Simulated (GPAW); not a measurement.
# Mg K-edge XANES of MgO (Periclase, Fm-3m), part 2 of 2

What does one-electron theory with a core hole give for the Mg K edge of MgO (Periclase, Fm-3m)?

GPAW 26.7.0; X-ray absorption from dipole matrix elements to empty bands, plane-wave PAW PBE.

So far. Step 2 (Ground state of the crystal): The mesh shows a gap of 4.74 eV, so the hole is first treated in a charged cell, without the excited electron. Step 3 (Spectrum without a core hole, Mg atom 1): Main maxima below 24 eV (height): 4.8 eV (0.77), 12.4 eV (3.27) and 23.2 eV (1.19). A K edge sees empty p states on the absorber.

The database entry behind the starting cell differs from later determinations by our own check (about 0.1 % long), so it need not match the best structure at ambient conditions.

### 5. Spectrum with FCH, Mg atom 1

The holes are 6.0 Å apart. In GPAW the data set carries the hole's charge, so charge=0 means a charged cell and charge=-1 a neutral one. The excited electron is left out and a uniform background balances the charge. After the field has converged, empty bands are computed with the density fixed and the dipole matrix elements are summed.

File xas.py:

```python
import numpy as np
from ase import Atoms
from gpaw import GPAW, PW, FermiDirac, Mixer, MixerDif, setup_paths
from gpaw.test import gen
setup_paths.insert(0, '.')
gen('Mg', name='fch1s', xcname='PBE', corehole=(1, 0, 1), write_xml=True)

atoms = Atoms('Mg8O8',
    cell=[[0, 4.217, 4.217],
     [4.217, 0, 4.217],
     [4.217, 4.217, 0]],
    scaled_positions=[[0, 0, 0],
     [0, 0, 0.5],
     [0, 0.5, 0],
     [0.5, 0, 0],
     [0, 0.5, 0.5],
     [0.5, 0, 0.5],
     [0.5, 0.5, 0],
     [0.5, 0.5, 0.5],
     [0.25, 0.25, 0.25],
     [0.25, 0.25, 0.75],
     [0.25, 0.75, 0.25],
     [0.75, 0.25, 0.25],
     [0.25, 0.75, 0.75],
     [0.75, 0.25, 0.75],
     [0.75, 0.75, 0.25],
     [0.75, 0.75, 0.75]],
    pbc=True)
atoms.calc = calc = GPAW(legacy_gpaw=True, mode=PW(500), xc='PBE', setups={0: 'fch1s'},
    kpts={'size': (4, 4, 4), 'gamma': True}, occupations=FermiDirac(0.02),
    charge=0, mixer=Mixer(0.1, 5, 50), maxiter=150,
    convergence={'density': 0.0001}, txt='scf.txt')
energy = atoms.get_potential_energy() + calc.get_reference_energy()
ef = calc.get_fermi_level()
out = dict(energy=energy, fermi=ef, forces=atoms.get_forces().tolist())
print(f'all-electron energy {energy:.4f} eV, Fermi level {ef:.4f} eV')
ev = np.array([[calc.get_eigenvalues(k, s) for k in range(len(calc.get_ibz_k_points()))] for s in range(calc.get_number_of_spins())])
out['homo'], out['lumo'], out['counts'] = ev[ev < ef].max(), ev[ev > ef].min(), sorted(set((ev < ef).sum((0, 2)).tolist()))

from gpaw.xas import XAS
nb = int(calc.get_number_of_electrons() / 2) + 92
nscf = calc.fixed_density(kpts={'size': (5, 5, 5), 'gamma': True},
    convergence={'eigenstates': 1.0}, txt='nscf.txt')
nscf.diagonalize_full_hamiltonian(nbands=nb)
cell = atoms.cell.array
ops = [cell.T @ U.T @ np.linalg.inv(cell.T) for U in nscf.wfs.kd.symmetry.op_scc]
cut = (out['homo'] + out['lumo']) / 2  # filled below, empty above
E = np.arange(-6, 34, 0.1)
fwhm = np.interp(E, [4, 25], [0.9, 3.5])
Y, X, zero, highest = 0, 0, 1e9, 1e9
for spin in range(nscf.get_number_of_spins()):
    xas = XAS(nscf, mode='all', center=0, spin=spin)
    eps = xas.eps_kn
    d = xas.sigma_cmkn  # core-to-band dipole matrix elements, k weights included
    T = np.einsum('amkn,bmkn->abkn', d, d.conj()).real
    T = sum(np.einsum('ai,ijkn,bj->abkn', R, T, R) for R in ops) / len(ops)
    zero, highest = min(zero, eps[eps > cut].min()), min(highest, eps[:, -1].min())
    lines = [(eps, T)] if spin == 0 else lines + [(eps, T)]
for eps, T in lines:
    f = np.einsum('aakn->akn', T).reshape(3, -1)
    x = eps.ravel() - zero
    w = np.interp(x, E, fwhm) / 2.35482
    g = np.exp(-0.5 * ((E[:, None] - x) / w) ** 2) / (w * (2 * np.pi) ** 0.5)
    Y = Y + (f * (x >= 0)) @ g.T
    X = X + (f * (x < 0)) @ g.T
out.update(E=E.round(2).tolist(), xas=Y.tolist(), xes=X.tolist(), zero=zero, valid=highest - zero, nk=len(eps), nb=nb)
for i in range(0, len(E), 10):
    print(f'{E[i]:7.2f}', *(f'{v:10.3e}' for v in Y[:, i]))
import json
json.dump(out, open('out.json', 'w'))
```

On the command line:

```console
$ OMP_NUM_THREADS=1 python xas.py
```

Numbers of over 12 decimals in the logs are rounded to 6 here.

Output:

```text
Input parameters:
  convergence: {density: 0.0001}
  kpts: {gamma: True,
         size: (4, 4, 4)}
  maxiter: 150
  mixer: {backend: pulay,
          beta: 0.1,
          method: separate,
          nmaxold: 5,
          weight: 50}
  mode: {ecut: 500.0,
         name: pw}
  occupations: {fixmagmom: False,
                name: fermi-dirac,
                width: 0.02}
  setups: {0: fch1s}
  xc: PBE

Initialize ...

[... PAW data sets ...]

Reference energy: -58601.667708  # eV

Spin-paired calculation

[... convergence settings ...]
Symmetries present (total): 48
  [... symmetry matrices ...]

64 k-points: 4 x 4 x 4 Monkhorst-Pack grid + [1/8,1/8,1/8]
8 k-points in the irreducible part of the Brillouin zone
       k-points in crystal coordinates                weights
   0:     0.00000000    0.00000000    0.00000000          1/64
   1:     0.25000000    0.25000000    0.00000000          6/64
   2:     0.25000000    0.25000000    0.25000000          8/64
   3:     0.50000000    0.25000000   -0.25000000          6/64
   4:     0.50000000    0.25000000    0.25000000         12/64
   5:     0.50000000    0.50000000    0.00000000          3/64
   6:     0.50000000    0.50000000    0.25000000         24/64
   7:     0.50000000    0.50000000    0.50000000          4/64

Wave functions: Plane wave expansion
  Cutoff energy: 500.000 eV
  Number of coefficients (min, max): 3787, 3839
  Pulay-stress correction: 0.000000 eV/Ang^3 (de/decut=0.000000)
  Using FFTW library
  Wavefunction extrapolation:
    Improved wavefunction reuse through dual PAW basis

Occupation numbers: Fermi-Dirac:
  width: 0.0200  # eV

Eigensolver
   Davidson(niter=2)

Densities:
  Coarse grid: 32*32*32 grid
  Fine grid: 64*64*64 grid
  Total Charge: 1.000000

Density mixing:
  Method: separate
  Backend: pulay
  Linear mixing parameter: 0.1
  old densities: 5
  Width of damping distribution: 1.1
  Damping of long wavelength oscillations: 50

[... Hamiltonian set-up ...]
Number of atoms: 16
Number of atomic orbitals: 96
Number of bands in calculation: 81
Number of valence electrons: 128
Bands to converge: occupied

... initialized

Initializing position-dependent things.

Density initialized from atomic densities
Creating initial wave functions:
  81 bands from LCAO basis set

                          O
                    O
                     O

               O    Mg   O
             Mg   O
               Mg   O
        Mg   O    Mg

            Mg
             Mg
       Mg

Atomic positions and initial magnetic moments

Positions:
   0 Mg     0.000000    0.000000    0.000000    ( 0.0000,  0.0000,  0.0000)
   1 Mg     2.108500    2.108500    0.000000    ( 0.0000,  0.0000,  0.0000)
   2 Mg     2.108500    0.000000    2.108500    ( 0.0000,  0.0000,  0.0000)
   3 Mg     0.000000    2.108500    2.108500    ( 0.0000,  0.0000,  0.0000)
   4 Mg     4.217000    2.108500    2.108500    ( 0.0000,  0.0000,  0.0000)
   5 Mg     2.108500    4.217000    2.108500    ( 0.0000,  0.0000,  0.0000)
   6 Mg     2.108500    2.108500    4.217000    ( 0.0000,  0.0000,  0.0000)
[...]
13 O      4.217000    6.325500    4.217000    ( 0.0000,  0.0000,  0.0000)
  14 O      4.217000    4.217000    6.325500    ( 0.0000,  0.0000,  0.0000)
  15 O      6.325500    6.325500    6.325500    ( 0.0000,  0.0000,  0.0000)

Unit cell:
           periodic     x           y           z      points  spacing
  1. axis:    yes    0.000000    4.217000    4.217000    32     0.1522
  2. axis:    yes    4.217000    0.000000    4.217000    32     0.1522
  3. axis:    yes    4.217000    4.217000    0.000000    32     0.1522

  Lengths:   5.963739   5.963739   5.963739
  Angles:   60.000000  60.000000  60.000000

Effective grid spacing dv^(1/3) = 0.1660

iter:   1  -118.211655
iter:   2  -114.233678   -0.40  -1.04
iter:   3  -110.051618   -0.43  -1.15
iter:   4  -110.667114   -0.56  -1.42
iter:   5  -110.153472   -1.21  -1.68
iter:   6  -110.089112   -2.11  -2.20
iter:   7  -110.077427   -3.32  -2.61
iter:   8  -110.077967c  -3.95  -3.01
iter:   9  -110.076788c  -4.00  -3.01
iter:  10  -110.075993c  -4.47  -3.14
iter:  11  -110.076005c  -4.85  -3.60
iter:  12  -110.076002c  -6.13  -3.83
iter:  13  -110.076012c  -6.52  -3.97
iter:  14  -110.076002c  -6.42  -4.09c
iter:  15  -110.076003c  -7.31  -4.26c
iter:  16  -110.076002c  -7.68c -4.46c

Converged after 16 iterations.

Dipole moment: (0.000000, 0.000000, 0.000000) |e|*Ang

Energy contributions relative to reference atoms: (reference = -58601.667708)

Kinetic:        +44.451022
Potential:      -48.307073
External:        +0.000000
XC:            -106.173260
Entropy (-ST):   -0.000000
Local:           -0.046692
SIC:             +0.000000
--------------------------
Free energy:   -110.076002
Extrapolated:  -110.076002

Showing only first 2 kpts
 Kpt  Band  Eigenvalues  Occupancy
  0    62      4.98402    2.00000
  0    63      4.98402    2.00000
  0    64      9.15322    0.00000
  0    65     12.30561    0.00000

  1    62      4.79372    2.00000
  1    63      4.79409    2.00000
  1    64     10.34274    0.00000
[...]
Fermi level: 6.03980

Gap: 4.169 eV
Transition (v -> c):
  (s=0, k=0, n=63, [0.00, 0.00, 0.00]) -> (s=0, k=0, n=64, [0.00, 0.00, 0.00])
No difference between direct/indirect transitions

Forces in eV/Ang:
  0 Mg    0.00000    0.00000   -0.00000
  1 Mg    0.00000    0.00000    0.00000
  2 Mg    0.00000   -0.00000    0.00000
  3 Mg   -0.00000   -0.00000    0.00000
  4 Mg   -0.00000    0.00000    0.00000
  5 Mg    0.00000   -0.00000   -0.00000
  6 Mg    0.00000   -0.00000   -0.00000
[...]
13 O    -0.00000    1.49287   -0.00000
 14 O    -0.00000   -0.00000    1.49287
 15 O    -0.00000    0.00000    0.00000
Scalar-relativistic atomic PBE calculation for Mg (Magnesium, Z=12)
Core hole in 1s state (1s occupation: 1.0)
450 radial gridpoints.
|------------------------------------------------|
|------------------------------------------------|
[... the atom generator's iteration count ...]

Energy contributions:
-------------------------
Kinetic:     +151.717088
XC:           -13.132644
Potential:   -290.261212
-------------------------
Total:       -151.676768

state      eigenvalue         ekin         rmax
-----------------------------------------------
1s^1.0 :   -50.923461    70.317639        0.084
2s^2.0 :    -4.061473    10.131625        0.516
2p^6.0 :    -2.901946     9.781711        0.431
3s^2.0 :    -0.533020     1.222967        2.067
3p^0.0 :    -0.339520     0.901380        2.391
-----------------------------------------------
(units: Bohr and Hartree)

Generating PAW setup
Kinetic energy of the core from tauc = 70.449269452856
Cutoffs:
rc(s)=2.060
rc(p)=2.050
rc(d)=1.960
rc(vbar)=2.000
rc(comp)=1.950
rc(nct)=2.060

Kinetic energy of the core states: 70.317639
Charge: 1.0
Core electrons: 1.0
Valence electrons: 10.0
Pseudo-core charge: 0.000000
Shape function alpha=2.630
Pseudo-electron charge 2.557862
state    eigenvalue         norm
--------------------------------
2s(2) :    -4.061473     0.088492
3s(2) :    -0.533020     1.047036
2p(6) :    -2.901946     0.047801
3p(0) :    -0.339520     0.999565
*d    :     0.000000
--------------------------------

Diagonalizing with gridspacing h=0.050

state   all-electron     PAW
-------------------------------
2s:      -4.061473    -4.061995
2p:      -2.901946    -2.902599
*d:                   -0.118334
*f:                   -0.021630
-------------------------------
all-electron energy -58711.7437 eV, Fermi level 6.0398 eV
[...]
31.00  1.778e-06  1.778e-06  1.778e-06
  32.00  1.258e-06  1.258e-06  1.258e-06
  33.00  7.061e-07  7.061e-07  7.061e-07
```

Elapsed: 21 min, on 1 thread of Arm Neoverse V2, shared host; peak memory 1.8 GiB.

The Mg K spectrum, Mg atom 1, full core hole (charged cell) (energy from the lowest empty level; intensity scaled to a mean of 1 over the first 20 eV):

| E (eV) | intensity |
| --- | --- |
| -2.0 | 0.00 |
| -1.0 | 0.00 |
| 0.0 | 0.00 |
| 1.0 | 0.02 |
| 2.0 | 0.06 |
| 3.0 | 0.80 |
| 4.0 | 1.75 |
| 5.0 | 1.71 |
| 6.0 | 1.22 |
| 7.0 | 0.73 |
| 8.0 | 1.64 |
| 9.0 | 2.00 |
| 10.0 | 2.09 |
| 11.0 | 2.30 |
| 12.0 | 1.70 |
| 13.0 | 0.80 |
| 14.0 | 0.51 |
| 15.0 | 0.46 |
| 16.0 | 0.40 |
| 17.0 | 0.39 |
| 18.0 | 0.44 |
| 19.0 | 0.54 |
| 20.0 | 0.62 |
| 21.0 | 0.66 |
| 22.0 | 0.68 |
| 23.0 | 0.69 |
| 24.0 | 0.66 |
| 25.0 | 0.57 |
| 26.0 | 0.44 |
| 27.0 | 0.34 |
| 28.0 | 0.29 |
| 29.0 | 0.26 |

Main maxima below 24 eV (height): 4.5 eV (2.06), 8.7 eV (2.06), 10.9 eV (2.31) and 22.9 eV (0.69). 

The hole costs E(hole) − E(ground) = 1306.50 eV, and the lowest empty level of the hole cell on the spectrum's mesh lies at 9.15 eV, which puts the zero at 1315.65 eV. One term is added: -12.99 eV, since the hole is spin-paired here and a spin-polarised one costs that much less in the free atom (computed apart). The photon energy is then 1302.66 eV. The tabulated edge of the element is 1303 eV. The functional and the charged cell's background leave an error of a few eV in such absolute values.

### 6. Excitation energy, Mg atom 1

With the excited electron kept in the cell the system stays neutral, and the energy difference is an excitation energy by itself. In a small cell that electron takes up a good share of the lowest empty band, or all of one, which shifts the value from the true onset.

Changed against the first core-hole run: core hole to XCH, with the smearing that suits a partly filled band.

File scf.py:

```python
import numpy as np
from ase import Atoms
from gpaw import GPAW, PW, FermiDirac, Mixer, MixerDif, setup_paths
from gpaw.test import gen
setup_paths.insert(0, '.')
gen('Mg', name='fch1s', xcname='PBE', corehole=(1, 0, 1), write_xml=True)

atoms = Atoms('Mg8O8',
    cell=[[0, 4.217, 4.217],
     [4.217, 0, 4.217],
     [4.217, 4.217, 0]],
    scaled_positions=[[0, 0, 0],
     [0, 0, 0.5],
     [0, 0.5, 0],
     [0.5, 0, 0],
     [0, 0.5, 0.5],
     [0.5, 0, 0.5],
     [0.5, 0.5, 0],
     [0.5, 0.5, 0.5],
     [0.25, 0.25, 0.25],
     [0.25, 0.25, 0.75],
     [0.25, 0.75, 0.25],
     [0.75, 0.25, 0.25],
     [0.25, 0.75, 0.75],
     [0.75, 0.25, 0.75],
     [0.75, 0.75, 0.25],
     [0.75, 0.75, 0.75]],
    pbc=True)
atoms.calc = calc = GPAW(legacy_gpaw=True, mode=PW(500), xc='PBE', setups={0: 'fch1s'},
    kpts={'size': (4, 4, 4), 'gamma': True}, occupations=FermiDirac(0.04),
    charge=-1, mixer=Mixer(0.1, 5, 50), maxiter=150,
    convergence={'density': 0.0001}, txt='scf.txt')
energy = atoms.get_potential_energy() + calc.get_reference_energy()
ef = calc.get_fermi_level()
out = dict(energy=energy, fermi=ef, forces=atoms.get_forces().tolist())
print(f'all-electron energy {energy:.4f} eV, Fermi level {ef:.4f} eV')
ev = np.array([[calc.get_eigenvalues(k, s) for k in range(len(calc.get_ibz_k_points()))] for s in range(calc.get_number_of_spins())])
out['homo'], out['lumo'], out['counts'] = ev[ev < ef].max(), ev[ev > ef].min(), sorted(set((ev < ef).sum((0, 2)).tolist()))
import json
json.dump(out, open('out.json', 'w'))
```

On the command line:

```console
$ OMP_NUM_THREADS=1 python scf.py
```

Output:

```text
Input parameters:
  charge: -1
  convergence: {density: 0.0001}
  kpts: {gamma: True,
         size: (4, 4, 4)}
  maxiter: 150
  mixer: {backend: pulay,
          beta: 0.1,
          method: separate,
          nmaxold: 5,
          weight: 50}
  mode: {ecut: 500.0,
         name: pw}
  occupations: {fixmagmom: False,
                name: fermi-dirac,
                width: 0.04}
  setups: {0: fch1s}
  xc: PBE

[...]
2s(2) :    -4.061473     0.088492
3s(2) :    -0.533020     1.047036
2p(6) :    -2.901946     0.047801
3p(0) :    -0.339520     0.999565
*d    :     0.000000
--------------------------------

Diagonalizing with gridspacing h=0.050

state   all-electron     PAW
-------------------------------
2s:      -4.061473    -4.061995
2p:      -2.901946    -2.902599
*d:                   -0.118334
*f:                   -0.021630
-------------------------------
all-electron energy -58701.0775 eV, Fermi level 11.4201 eV
[key lines of the parts left out:]
Converged after 16 iterations.
Dipole moment: (0.000000, 0.000000, -0.000000) |e|*Ang
Free energy:    -99.413165
Fermi level: 11.42009
```

The job ended after 72 s (1 thread; peak memory 0.32 GiB).

The total-energy difference is 1317.16 eV. With the free-atom term of -12.99 eV for this edge, the photon energy is 1304.17 eV.

### 7. What the core hole does

Both curves are counted from their own zero, so only the shift of weight within the empty states shows.

| E (eV) | no hole | FCH |
| --- | --- | --- |
| -2.0 | 0.00 | 0.00 |
| -1.0 | 0.00 | 0.00 |
| 0.0 | 0.00 | 0.00 |
| 1.0 | 0.01 | 0.02 |
| 2.0 | 0.06 | 0.06 |
| 3.0 | 0.34 | 0.80 |
| 4.0 | 0.64 | 1.75 |
| 5.0 | 0.75 | 1.71 |
| 6.0 | 0.48 | 1.22 |
| 7.0 | 0.51 | 0.73 |
| 8.0 | 0.83 | 1.64 |
| 9.0 | 0.92 | 2.00 |
| 10.0 | 0.97 | 2.09 |
| 11.0 | 1.70 | 2.30 |
| 12.0 | 3.05 | 1.70 |
| 13.0 | 2.98 | 0.80 |
| 14.0 | 1.94 | 0.51 |
| 15.0 | 1.24 | 0.46 |
| 16.0 | 0.82 | 0.40 |
| 17.0 | 0.68 | 0.39 |
| 18.0 | 0.73 | 0.44 |
| 19.0 | 0.82 | 0.54 |
| 20.0 | 0.96 | 0.62 |
| 21.0 | 1.10 | 0.66 |
| 22.0 | 1.17 | 0.68 |
| 23.0 | 1.19 | 0.69 |
| 24.0 | 1.16 | 0.66 |
| 25.0 | 1.02 | 0.57 |
| 26.0 | 0.80 | 0.44 |
| 27.0 | 0.63 | 0.34 |
| 28.0 | 0.54 | 0.29 |
| 29.0 | 0.49 | 0.26 |

With each curve scaled to its own mean, the area from −2 to 6 eV with the hole is 5.1 against 2.1, and the centre of weight from −1 to 20 eV moves by -2.5 eV: the hole pulls the absorber's empty states down.

### 8. Summary of results

| Quantity | Value |
| --- | --- |
| absorber and edge | Mg K, atom 1 of the ground-state input (counted from 1) |
| surroundings | 6 O at 2.11 Å (octahedral, site symmetry m-3m) |
| highest intensity below 16 eV | 10.9 eV above the zero, height 2.31 |
| photon energy of the zero, with the added terms | 1302.7 eV (raw 1315.7 eV; uncertain by a few eV) |

The Mg K edge of atom 1, with 6 O at 2.11 Å (octahedral, site symmetry m-3m), has its highest intensity of the first 16 eV at 10.9 eV above the zero, near 1314 eV in photon energy (uncertain by a few eV), 2.3 times the mean level of the first 20 eV (Gaussian full width 0.9 eV up to 4 eV, rising linearly to 3.5 eV at 25 eV). With each curve scaled to its own mean, the area from −2 to 6 eV with the hole is 5.1 against 2.1, and the centre of weight from −1 to 20 eV moves by -2.5 eV: the hole pulls the absorber's empty states down. The neutral-cell energy lies +1.5 eV from the charged-cell zero, a gap made of the charged-cell error and of where the added electron settles. The holes are only 6.0 Å apart, so the shape is probably not converged with cell size; no larger cell was run here. The mesh is coarse (0.26 Å⁻¹ between points), so small maxima may be mesh ripples. The structure is a published determination, not relaxed.

[Banner, clock and machine lines of the logs are left out without a mark of their own.]

[Logs are printed without paths, hosts, clocks, repeated set-up lines and the standing remarks that a program may print on its own settings, such as how far it seeks lower states.]

[Hosts, paths, dates, database ids (printed as entryN), source tags and the programs' standing remarks are cut or masked in the printed files.]

[Lists of maxima count a maximum above −3 eV only where it reaches 4 % of the highest in the window and stands out from its surroundings by 2 % of it (1.5 % where it reaches 55 %); shoulders and weaker maxima are passed over, and of the rest the first, up to two pre-edge ones and the few strongest are named.]
